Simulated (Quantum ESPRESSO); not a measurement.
## Magnetic state of MnPd from several starts

A self-consistent run ends on one state, which hangs on the start. Several orders of MnPd are started in Quantum ESPRESSO and their energies compared.

Main program and level: Quantum ESPRESSO 7.5; LDA; plane waves with GBRV 1.5 LDA potentials, no spin-orbit coupling.

This is a report of a sequence of runs, with most program output left out.

### 1. The structure

The structure is cubic, space group Pm-3m (No. 221). The conventional cell has a = 3.110 Å, b = 3.110 Å, c = 3.110 Å, α = 90.00°, β = 90.00°, γ = 90.00°. Nearest to Mn lie 8 Pd at 2.69 Å. Pd has 8 Mn at 2.69 Å nearest. Farther neighbours are not listed.

The cell comes from Materials Project 2023-11-01, a database of computed structures, and need not be the stable phase.

### 2. Run 1, typed as ferro +

The signs are those of the starting moments on the seeded atoms, the atoms that are given a moment.

pw.in

```
&CONTROL
  calculation = 'scf'
  prefix = 'pwscf'
  outdir = './tmp'
  pseudo_dir = './pseudo'
  disk_io = 'nowf'
/
&SYSTEM
  ibrav = 0
  nat = 2
  ntyp = 2
  ecutwfc = 40
  ecutrho = 280
  nbnd = 24
  occupations = 'smearing'
  smearing = 'fd'
  degauss = 0.00999582
  nspin = 2
  starting_magnetization(1) = 0.2333
  starting_magnetization(2) = 0
/
&ELECTRONS
  conv_thr = 4d-09
  electron_maxstep = 150
  mixing_beta = 0.3
  diagonalization = 'paro'
/
ATOMIC_SPECIES
Mn     54.9380 mn_lda_v1.5.uspp.F.UPF
Pd    106.4200 pd_lda_v1.4.uspp.F.UPF
CELL_PARAMETERS bohr
   5.8772846145    0.0000000000    0.0000000000
   0.0000000000    5.8772846145    0.0000000000
   0.0000000000    0.0000000000    5.8772846145
ATOMIC_POSITIONS crystal
Mn      0.0000000000    0.0000000000    0.0000000000
Pd      0.5000000000    0.5000000000    0.5000000000
K_POINTS automatic
12 12 12 0 0 0
```

The run is started by

```bash
> OMP_NUM_THREADS=1 mpirun -n 2 pw.x -nk 2 -in pw.in > pw.out
```

The job ended after 41 s (2 MPI ranks of Arm Neoverse V2, shared host; peak memory 0.21 GiB).

Spin moment in the atom's sphere by atom:

```csv
atom,spin moment in the atom's sphere (μB)
Mn1,3.85
Pd2,0.37
```

This step gave:

- smearing term TS: 0.07382 eV
- magnetization: 4.39 μB
- absolute magnetization: 4.423 μB
- final state: ferromagnetic

### 3. Start 2: antiferro q=(0,0,1/2) +−

The cell is doubled to 4 atoms to hold this order. The wavevector q is in fractions of the reciprocal vectors of the crystal's primitive cell, as the cells of these inputs are built from it; moments change sign between cells as cos(2π q·R).

pw.in

```
&CONTROL
  calculation = 'scf'
  prefix = 'pwscf'
  outdir = './tmp'
  pseudo_dir = './pseudo'
  disk_io = 'nowf'
/
&SYSTEM
  ibrav = 0
  nat = 4
  ntyp = 3
  ecutwfc = 40
  ecutrho = 280
  nbnd = 41
  occupations = 'smearing'
  smearing = 'fd'
  degauss = 0.00999582
  nspin = 2
  starting_magnetization(1) = 0.2333
  starting_magnetization(2) = -0.2333
  starting_magnetization(3) = 0
/
&ELECTRONS
  conv_thr = 8d-09
  electron_maxstep = 150
  mixing_beta = 0.3
  diagonalization = 'paro'
/
ATOMIC_SPECIES
Mn1    54.9380 mn_lda_v1.5.uspp.F.UPF
Mn2    54.9380 mn_lda_v1.5.uspp.F.UPF
Pd    106.4200 pd_lda_v1.4.uspp.F.UPF
CELL_PARAMETERS bohr
   5.8772846145    0.0000000000    0.0000000000
   0.0000000000    5.8772846145    0.0000000000
   0.0000000000    0.0000000000   11.7545692291
ATOMIC_POSITIONS crystal
Mn1     0.0000000000    0.0000000000    0.0000000000
Mn2     0.0000000000    0.0000000000    0.5000000000
Pd      0.5000000000    0.5000000000    0.2500000000
Pd      0.5000000000    0.5000000000    0.7500000000
K_POINTS automatic
12 12 6 0 0 0
```

Elapsed: 4.2 min, on 2 MPI ranks; peak memory 0.48 GiB.

Spin moment in the atom's sphere by atom:

```csv
atom,spin moment in the atom's sphere (μB)
Mn1,3.80
Mn2,-3.80
Pd3,0.00
Pd4,0.00
```

Numbers from this step:

```
smearing term TS       : 0.1484 eV
magnetization          : 0 μB
absolute magnetization : 8.122 μB
final state            : antiferromagnetic
```

### 4. Run 3 (antiferro q=(0,1/2,1/2) +−)

This order needs a doubled cell of 4 atoms.

pw.in: that of step 3 with these lines changed.

```diff
@@ -34,10 +34,10 @@
    5.8772846145    0.0000000000    0.0000000000
-   0.0000000000    5.8772846145    0.0000000000
-   0.0000000000    0.0000000000   11.7545692291
+   0.0000000000   11.7545692291    0.0000000000
+   0.0000000000    5.8772846145    5.8772846145
 ATOMIC_POSITIONS crystal
 Mn1     0.0000000000    0.0000000000    0.0000000000
-Mn2     0.0000000000    0.0000000000    0.5000000000
-Pd      0.5000000000    0.5000000000    0.2500000000
-Pd      0.5000000000    0.5000000000    0.7500000000
+Mn2     0.0000000000    0.5000000000    0.0000000000
+Pd      0.5000000000    0.0000000000    0.5000000000
+Pd      0.5000000000    0.5000000000    0.5000000000
 K_POINTS automatic
-12 12 6 0 0 0
+12 6 12 0 0 0
```

The job ended after 5 min (2 MPI ranks; peak memory 0.48 GiB; 10 min of CPU time).

Spin moment in the atom's sphere by atom:

```csv
atom,spin moment in the atom's sphere (μB)
Mn1,3.81
Mn2,-3.81
Pd3,0.00
Pd4,0.00
```

Numbers from this step:

```
smearing term TS       : 0.1393 eV
magnetization          : 0 μB
absolute magnetization : 8.191 μB
final state            : antiferromagnetic
```

### 5. Start 4: antiferro q=(1/2,1/2,1/2) +−

The cell is doubled to 4 atoms to hold this order.

pw.in: that of step 4 with these lines changed.

```diff
@@ -33,11 +33,11 @@
 CELL_PARAMETERS bohr
-   5.8772846145    0.0000000000    0.0000000000
-   0.0000000000   11.7545692291    0.0000000000
-   0.0000000000    5.8772846145    5.8772846145
+  11.7545692291    0.0000000000    0.0000000000
+   5.8772846145    5.8772846145    0.0000000000
+   5.8772846145    0.0000000000    5.8772846145
 ATOMIC_POSITIONS crystal
 Mn1     0.0000000000    0.0000000000    0.0000000000
-Mn2     0.0000000000    0.5000000000    0.0000000000
-Pd      0.5000000000    0.0000000000    0.5000000000
-Pd      0.5000000000    0.5000000000    0.5000000000
+Mn2     0.5000000000    0.0000000000    0.0000000000
+Pd      0.7500000000    0.5000000000    0.5000000000
+Pd      0.2500000000    0.5000000000    0.5000000000
 K_POINTS automatic
-12 6 12 0 0 0
+6 12 12 0 0 0
```

It took 2.4 min on 2 MPI ranks; peak memory 0.34 GiB; 4.8 min of CPU time.

Numbers from this step:

```
smearing term TS       : 0.1565 eV
magnetization          : 0 μB
absolute magnetization : 8.03 μB
final state            : antiferromagnetic
largest moment         : 3.774 μB
```

### 6. Run 5 (no spin polarisation)

pw.in

```
&CONTROL
  calculation = 'scf'
  prefix = 'pwscf'
  outdir = './tmp'
  pseudo_dir = './pseudo'
  disk_io = 'nowf'
/
&SYSTEM
  ibrav = 0
  nat = 2
  ntyp = 2
  ecutwfc = 40
  ecutrho = 280
  nbnd = 23
  occupations = 'smearing'
  smearing = 'fd'
  degauss = 0.00999582
/
&ELECTRONS
  conv_thr = 4d-09
  electron_maxstep = 150
  mixing_beta = 0.3
  diagonalization = 'paro'
/
ATOMIC_SPECIES
Mn     54.9380 mn_lda_v1.5.uspp.F.UPF
Pd    106.4200 pd_lda_v1.4.uspp.F.UPF
CELL_PARAMETERS bohr
   5.8772846145    0.0000000000    0.0000000000
   0.0000000000    5.8772846145    0.0000000000
   0.0000000000    0.0000000000    5.8772846145
ATOMIC_POSITIONS crystal
Mn      0.0000000000    0.0000000000    0.0000000000
Pd      0.5000000000    0.5000000000    0.5000000000
K_POINTS automatic
12 12 12 0 0 0
```

The job ended after 21 s (2 MPI ranks; peak memory 0.18 GiB).

This step gave:

| Item | Value |
| --- | --- |
| smearing term TS | 0.3560 eV |
| final state | non-magnetic (no spin polarisation) |

### 7. The states side by side

An order is kept where moments of 0.15 μB or more survive with the typed signs; meshes match where a doubled cell samples the same k points as the first cell.

Orders:

```csv
start,final state,typed order kept,energy over the lowest (meV a seeded atom),largest site moment (μB),net moment (μB a cell of the first run),mesh matched,CPU time (s)
ferro +,ferromagnetic,yes,70.08,3.845,4.39,yes,81.91
"antiferro q=(0,0,1/2) +-",antiferromagnetic,yes,42.38,3.796,0,yes,498.6
"antiferro q=(0,1/2,1/2) +-",antiferromagnetic,yes,29.27,3.813,0,yes,603.1
"antiferro q=(1/2,1/2,1/2) +-",antiferromagnetic,yes,0,3.774,0,yes,287.2
no spin polarisation,non-magnetic,-,1294,0,0,yes,42
```

### 8. What came out

| Item | Value |
| --- | --- |
| lowest state found | antiferromagnetic (from antiferro q=(1/2,1/2,1/2) +-) |
| largest site moment | 3.77 μB |
| next state with moments | antiferromagnetic, 29.3 meV a seeded atom higher |
| state without moments | 1294 meV a seeded atom higher |

In words: Forming the moments gains more than four times the spread of the orders, as local moments do. This is the lowest of 5 collinear or spinless starts, no proof of the ground state. Energies are free energies at an electronic temperature of 1580 K, which lowers moments and differences where the moments are itinerant.

[Logs and program files are shortened in this print: banners, set-up blocks, solver, clock and traceback lines can be left out without a mark of their own.]

[Logs are printed without paths, hosts, clocks, repeated set-up lines and the standing remarks that a program may print on its own settings, such as how far it seeks lower states.]

[Hosts, paths, dates, database ids (printed as entryN), source tags and the programs' standing remarks are cut or masked in the printed files.]

[Where a cell is said to come from a database of computed structures, the database is the Materials Project.]
